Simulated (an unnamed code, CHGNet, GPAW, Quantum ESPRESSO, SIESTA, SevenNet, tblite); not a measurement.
# What went wrong? SIESTA on void in P4S5 (90 atoms)

Program: SIESTA 5.4.2, a calculation on a cell of 40 P and 50 S, 27.8 Å³ an atom.

Input file input.fdf:

```
SystemLabel cell
NumberOfAtoms 90
NumberOfSpecies 2
%block ChemicalSpeciesLabel
  1 15 P
  2 16 S
%endblock ChemicalSpeciesLabel
LatticeConstant 1.0 Ang
%block LatticeVectors
  19.16700 0.00000 0.00000
  0.00000 10.96600 0.00000
  -5.72517 0.00000 11.92265
%endblock LatticeVectors
PAO.BasisSize DZP
PAO.EnergyShift 0.01 Ry
XC.Functional GGA
XC.Authors PBE
MeshCutoff 300 Ry
%block kgrid_Monkhorst_Pack
  1 0 0 0.0
  0 1 0 0.0
  0 0 1 0.0
%endblock kgrid_Monkhorst_Pack
SolutionMethod diagon
OccupationFunction FD
ElectronicTemperature 580 K
SCF.Mixer.Method Linear
SCF.Mixer.Weight 0.9
SCF.Mixer.History 1
SCF.Mix Hamiltonian
MaxSCFIterations 60
SCF.DM.Tolerance 1e-04
SCF.H.Tolerance 1.0e-3 eV
WriteForces T
Write.HirshfeldPop T
Write.VoronoiPop T
Write.DM F
Write.H F
XML.Write F
AtomicCoordinatesFormat Fractional
%block AtomicCoordinatesAndAtomicSpecies
  0.14067 0.14694 0.42753 1
  0.19408 0.64858 0.06998 1
  0.19121 0.85576 0.07239 1
  0.14098 0.35497 0.43003 1
  0.28875 0.24802 0.38909 1
  0.03930 0.75349 0.11373 1
  0.09536 0.24854 0.16871 1
  0.23841 0.74857 0.33273 1
  0.07464 0.10632 0.25954 2
  0.26070 0.60473 0.24569 2
[... 76 atom lines left out ...]
  0.74275 0.89470 0.53850 2
  0.92458 0.39229 0.96369 2
  0.88061 0.25117 0.70646 2
  0.78634 0.75467 0.79131 2
%endblock AtomicCoordinatesAndAtomicSpecies
```

The run is started by

```sh
OMP_NUM_THREADS=1 mpirun -np 2 siesta < input.fdf > output.txt
```

The program printed:

```text
Version         : 5.4.2
reinit: System Name:
reinit: System Label: cell
initatom: Reading input for the pseudopotentials and atomic orbitals ----------
Species number:   1 Atomic number:   15 Label: P
Species number:   2 Atomic number:   16 Label: S
Ground state valence configuration (from tables):   3s02  3p03  3d00  4f00
Ground state valence configuration (from tables):   3s02  3p04  3d00  4f00
---- Processing specs for species: P
GGA--PBE XC_GGA_X_PBE--XC_GGA_C_PBE pb
---- Processing specs for species: S
GGA--PBE XC_GGA_X_PBE--XC_GGA_C_PBE pb
P pseudopotential only contains V_ls up to l=2 -- lmxkb reset.
S pseudopotential only contains V_ls up to l=2 -- lmxkb reset.
Using PAO.SplitTailNorm
%block ChemicalSpeciesLabel
    1   15 P                       # Species index, atomic number, species label
    2   16 S                       # Species index, atomic number, species label
%endblock ChemicalSpeciesLabel
%block PAO.Basis                 # Define Basis set
P                     2                    # Species label, number of l-shells
[... lines left out ...]
Total number of electrons:   500.000000
[... lines left out ...]
                     ====================================
outcell: Unit cell vectors (Ang):
       19.167000    0.000000    0.000000
        0.000000   10.966000    0.000000
       -5.725170    0.000000   11.922650
outcell: Cell vector modules (Ang)   :   19.167000   10.966000   13.226003
outcell: Cell angles (23,13,12) (deg):     90.0000    115.6500     90.0000
outcell: Cell volume (Ang**3)        :   2505.9660
Gamma-point calculation with multiply-connected orbital pairs
Folding of H and S implicitly performed
Gamma-point calculation with multiply-connected orbital pairs
Folding of H and S implicitly performed
new_DM -- step:     1
Initializing Density Matrix...
Attempting to read DM from file... Failed...
DM filled with atomic data:
InitMesh: MESH = 192 x 120 x 128 = 2949120
InitMesh: Mesh cutoff (required, used) =   300.000   318.549 Ry
stepf: Fermi-Dirac step function
        iscf     Eharris(eV)        E_KS(eV)     FreeEng(eV)     dDmax    Ef(eV) dHmax(eV)
   scf:    1   -22381.384646   -22472.088090   -22472.251516  0.885837 -4.535356 22.841765
   scf:    2   -13308.021115   -19540.225112   -19540.503914  2.171295 -4.440762144.130653
   scf:    3   401507.928030   110455.050843   110454.837113 96.061940-18.212726760.590388
   scf:    4   498005.823287    96489.152198    96489.123444 96.487044********************
   scf:    5   644050.875888   140959.022396   140958.965406148.199247********************
   scf:    6   513068.062942    96757.458966    96757.374174148.199810********************
   scf:    7   634658.379443   137109.857068   137109.855621139.010232********************
[...]
scf:    9   621634.202217   131769.264166   131769.155660 93.306390********************
   scf:   10   531829.756803   101213.491049   101213.488875 93.305880********************
   scf:   11   614040.991480   128306.122845   128306.034658 99.987038********************
   scf:   12   533825.169334   101168.820739   101168.731456 99.988133********************
[...]
scf:   19   611281.155284   124497.639334   124497.531688 96.464518********************
[...]
scf:   59   608060.325901   123362.914282   123362.882644108.106894********************
   scf:   60   589829.261109   117287.486158   117287.474073108.024010********************
SCF_NOT_CONV: SCF did not converge in maximum number of steps (required).
SCF_NOT_CONV: SCF did not converge in maximum number of steps (required).
Geom step, scf iteration, dDmax, dHmax:    0    60    108.024010    77.902726
Geom step, scf iteration, dDmax, dHmax:    0    60    108.024010    77.902726
ABNORMAL_TERMINATION
Stopping Program from Node:    0
ABNORMAL_TERMINATION
Stopping Program from Node:    1
ABNORMAL_TERMINATION
Stopping Program from Node:    0
ABNORMAL_TERMINATION
Stopping Program from Node:    1
```

Elapsed: 5.9 min, on 2 MPI ranks of Intel Xeon 6975P-C (Granite Rapids), shared host; peak memory 1.4 GiB.

Banners, paths, timers and routine set-up lines are dropped from the logs unmarked, and long logs keep their key lines alone; longer cuts are marked.

**Question.** What is wrong with this input?

Mixing far too strong: mixing weight 0.9 and mixer Linear. The sound run has mixing weight 0.05.

The run ended unconverged.

[Also dropped from logs without a mark: logging warnings of Python, and SIESTA's first energy breakdown and zero terms.]

[Logs are printed without paths, hosts, clocks, repeated set-up lines and the standing remarks that a program may print on its own settings, such as how far it seeks lower states.]

[Hosts, paths, dates, database ids (printed as entryN), source tags and the programs' standing remarks are cut or masked in the printed files.]

[This study's Quantum ESPRESSO runs used version 7.5.]
